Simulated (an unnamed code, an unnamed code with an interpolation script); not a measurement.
# From a coarse GW mesh to bands everywhere: K2PdBr4 (P4/mmm), part 2 of 2

G0W0 gives levels on a mesh alone; what do the bands of K2PdBr4 (P4/mmm) look like between the points?

unnamed code; LDA, Wannier functions and G0W0, plane waves, PAW. Known limits of the many-body steps: not at the basis limit; no spin polarisation; d states lean on the start; no spin-orbit coupling; coarse k mesh.

So far. Step 3 (Wannier functions (Br:4p Pd:4d) on 4×4×8): Near the gap the model misses directly solved bands by 0.2 meV r.m.s. and by 2 meV at most in the window tested. This tests the starting bands, not the corrections carried with them. Step 4 (G0W0 at every point of the mesh: 2×2×4 mesh, 796 empty …): The gap on the mesh goes from 1.08 eV to 3.14 eV, a correction of +2.06 eV, though a band edge has moved to another state.

## 5. Interpolating the corrections (continued)

The density of states has structure finer than the step of the table below, so its rows give means over 0.25 eV, whole bins alone (the curve runs from -5 to 3.6 eV). Peaks (eV: height): G0W0 -3.700: 11.4, -2.700: 12.1, -1.800: 7.98, -1.200: 8.23, -0.300: 14.2; LDA -4.000: 10.6, -2.400: 12.5, -1.600: 8.52, -0.400: 14.2, 1.700: 3.05.

Wannier model on a dense mesh, Gaussian width 0.15 eV. Limits: finite bands, cutoff and mesh; no spin polarisation; d states lean on the start; no spin-orbit coupling; coarse k mesh. Density of states against energy, zero at the valence-band top of each set; means over each step; values in states/eV/cell:

```
energy (eV)     G0W0      LDA
      -4.75        0   9.5e-5
      -4.50  0.00245   0.0953
      -4.25    0.293     2.81
      -4.00     3.60     9.02
      -3.75     9.84     5.55
      -3.50     8.25     4.80
      -3.25     2.74     1.72
      -3.00     6.49     2.05
      -2.75     11.5     9.11
      -2.50     10.8     12.1
      -2.25     7.26     10.2
      -2.00     6.55     4.51
      -1.75     7.21     6.47
      -1.50     6.35     7.25
      -1.25     7.66     6.32
      -1.00     5.72     8.29
      -0.75     4.96     8.78
      -0.50     9.41     12.0
      -0.25     13.0     12.0
       0.00     6.03     4.58
       0.25    0.368    0.252
       0.50  0.00105   7.2e-4
       0.75        0  0.00313
       1.00        0    0.190
       1.25        0     1.05
       1.50        0     2.06
       1.75        0     2.85
       2.00        0     1.61
       2.25        0    0.228
       2.50        0  0.00276
       2.75   6.1e-4        0
       3.00   0.0844        0
       3.25    0.746        0
```

Corrections by starting level (eV, on the run's own energy scale, so only their differences matter):

```
start  correction
-4.26       −0.77
-3.96       −0.62
-3.68       −1.00
-2.83       −1.09
-2.47       −1.04
-2.26       −1.09
-2.10       −1.00
-1.68       −1.11
-1.33       −1.20
-0.92       −1.11
-0.84       −1.19
-0.54       −0.82
-0.36       −0.88
-0.22       −0.78
-0.03       −0.95
 1.08       +1.13
 2.11       +1.16
```

## 6. LDA+SOC bands, for comparison

The many-body steps leave out spin-orbit coupling, so its effect is taken from a two-component run, with twice the bands.

This step: DFT, LDA with spin-orbit coupling, plane waves, PAW; PAW set soft_1.

Input file input.yaml:

```yaml
crystal:
  lattice:
    - [7.409, 0.0, 0.0]
    - [0.0, 7.409, 0.0]
    - [0.0, 0.0, 4.309]
  atoms:
    - { symbol: K, position: [0.5, 0.0, 0.5] }
    - { symbol: K, position: [0.0, 0.5, 0.5] }
    - { symbol: Pd, position: [0.0, 0.0, 0.0] }
    - { symbol: Br, position: [0.23323, 0.23323, 0.0] }
    - { symbol: Br, position: [0.76677, 0.23323, 0.0] }
    - { symbol: Br, position: [0.76677, 0.76677, 0.0] }
    - { symbol: Br, position: [0.23323, 0.76677, 0.0] }
kpoints:
  mp_grid: { grid: [2, 2, 4] }
  band_path:
    path:
      - [[0.0, 0.0, 0.0], [0.0, 0.5, 0.0], [0.5, 0.5, 0.0], [0.0, 0.0, 0.0], [0.0, 0.0, 0.5], [0.0, 0.5, 0.5], [0.5, 0.5, 0.5], [0.0, 0.0, 0.5]]
      - [[0.0, 0.5, 0.0], [0.0, 0.5, 0.5]]
      - [[0.5, 0.5, 0.0], [0.5, 0.5, 0.5]]
    npoints: 10
hamiltonian:
  xc: lda
  pseudopotentials: { kind: paw_fr, paw: { folder: soft_1 }, xc_functional: pbe }
scf:
  occupations: { method: fermi_dirac, width: 0.02 }
  n_extra_bands: 12
magnetization:
  noncollinear: true
  spin_orbit: true
output:
  eigenvalues: true
```

Command:

```sh
dft run input.yaml --threads 8 --pin off --max-ram 18432MiB --backend cpu --events-out ev --progress --plain --runs-dir out
```

It took 25 s on 8 threads of Intel Xeon at 2.60GHz (Ice Lake), shared host; peak memory 2.9 GiB; 3.1 min of CPU time.

Numbers from this step:

| Item | Value |
| --- | --- |
| filled bands | 64 |
| gap | 0.9956 eV |
| valence top at | M |
| conduction bottom at | M |
| least direct gap | 0.9956 eV |

The gap stands −0.09 eV against LDA, and the valence top moves to (0.500, 0.500, 0.000).

The electronic bands at the labelled points (eV, zero at the top of the highest nominally filled band):

```
    point  band 61  band 62  band 63  band 64  band 65  band 66  band 67  band 68
        Γ    -0.16    -0.16    -0.10    -0.10     1.97     1.97     3.34     3.34
  halfway    -0.17    -0.17    -0.07    -0.07     1.78     1.78     3.75     3.75
        X    -0.18    -0.18    -0.04    -0.04     1.61     1.61     4.54     4.54
  halfway    -0.15    -0.15    -0.02    -0.02     1.28     1.28     4.81     4.81
        M    -0.14    -0.14     0.00     0.00     1.00     1.00     5.26     5.26
  halfway    -0.16    -0.16    -0.05    -0.05     1.51     1.51     4.12     4.12
        Γ    -0.16    -0.16    -0.10    -0.10     1.97     1.97     3.34     3.34
  halfway    -0.27    -0.27    -0.25    -0.25     2.00     2.00     4.25     4.25
        Z    -0.36    -0.36    -0.20    -0.20     2.02     2.02     3.88     3.88
  halfway    -0.37    -0.37    -0.19    -0.19     1.84     1.84     4.11     4.11
        R    -0.38    -0.38    -0.17    -0.17     1.69     1.69     4.42     4.42
  halfway    -0.34    -0.34    -0.18    -0.18     1.41     1.41     4.59     4.59
        A    -0.32    -0.32    -0.17    -0.17     1.16     1.16     4.80     4.80
  halfway    -0.35    -0.35    -0.19    -0.19     1.61     1.61     4.32     4.32
        Z    -0.36    -0.36    -0.20    -0.20     2.02     2.02     3.88     3.88
jump to X    -0.18    -0.18    -0.04    -0.04     1.61     1.61     4.54     4.54
  halfway    -0.35    -0.35    -0.21    -0.21     1.65     1.65     5.02     5.02
        R    -0.38    -0.38    -0.17    -0.17     1.69     1.69     4.42     4.42
jump to M    -0.14    -0.14     0.00     0.00     1.00     1.00     5.26     5.26
  halfway    -0.33    -0.33    -0.20    -0.20     1.08     1.08     5.35     5.35
        A    -0.32    -0.32    -0.17    -0.17     1.16     1.16     4.80     4.80
```

## 7. Results

```
LDA gap                             : 1.08 eV
G0W0 gap over the zone              : 3.14 eV, indirect
least direct G0W0 gap, in the model : 3.19 eV
with the spin-orbit change          : 3.06 eV
GW settings                         : 2×2×4 mesh, 796 empty bands, screening to 130 eV, PAW set soft_1 files
known limits                        : not at the basis limit; no spin polarisation; d states lean on the start; no spin-orbit coupling; coarse k mesh
```

In words: The Wannier model follows the LDA bands to under 1 meV r.m.s. near the gap. The G0W0 gap over the zone is 3.14 eV, indirect, from A to M; on the mesh alone it is 3.14 eV, nearly the same. The valence width in the model goes from 4.26 eV to 4.10 eV. At the band edge the lightest electron mass is 0.51 m_e at the start and 0.52 m_e in G0W0; the G0W0 masses rest on corrections from the 2×2×4 mesh alone and are rough. LDA+SOC gives a gap of 1.00 eV on the same path, a spin-orbit change of −0.09 eV that would bring the G0W0 gap to 3.06 eV. Bands and cutoff are finite, so the gap is not at the basis limit. The miss can reach some tenths of an eV and take either sign; the mesh is an error of its own. Above the frozen window of the model the interpolated levels need not meet the computed ones, even at points of the mesh. The 2×2×4 mesh is coarse for this cell (its supercell is 15 Å along the shortest edge). The RPA ε∞ on it, from the LDA start, is 2.50 and 3.29; such meshes misread the long-range screening, most where the gap is narrow. The runs have no spin polarisation. For a closed low-spin shell that is the natural state; where a d or f shell is open it is a constraint, and the gap is then not the crystal's own. With d states at the gap, one-shot GW leans hard on its start.

[Paths, hosts, dates, memory and timing lines, banners, echoed tables and standing remarks are left out of the program output.]

[Logs are printed without paths, hosts, clocks, repeated set-up lines and the standing remarks that a program may print on its own settings, such as how far it seeks lower states.]

[Runs of the session that timed out or met a known fault of the program may be left out.]

[Hosts, paths, dates, database ids (printed as entryN), source tags and the programs' standing remarks are cut or masked in the printed files.]
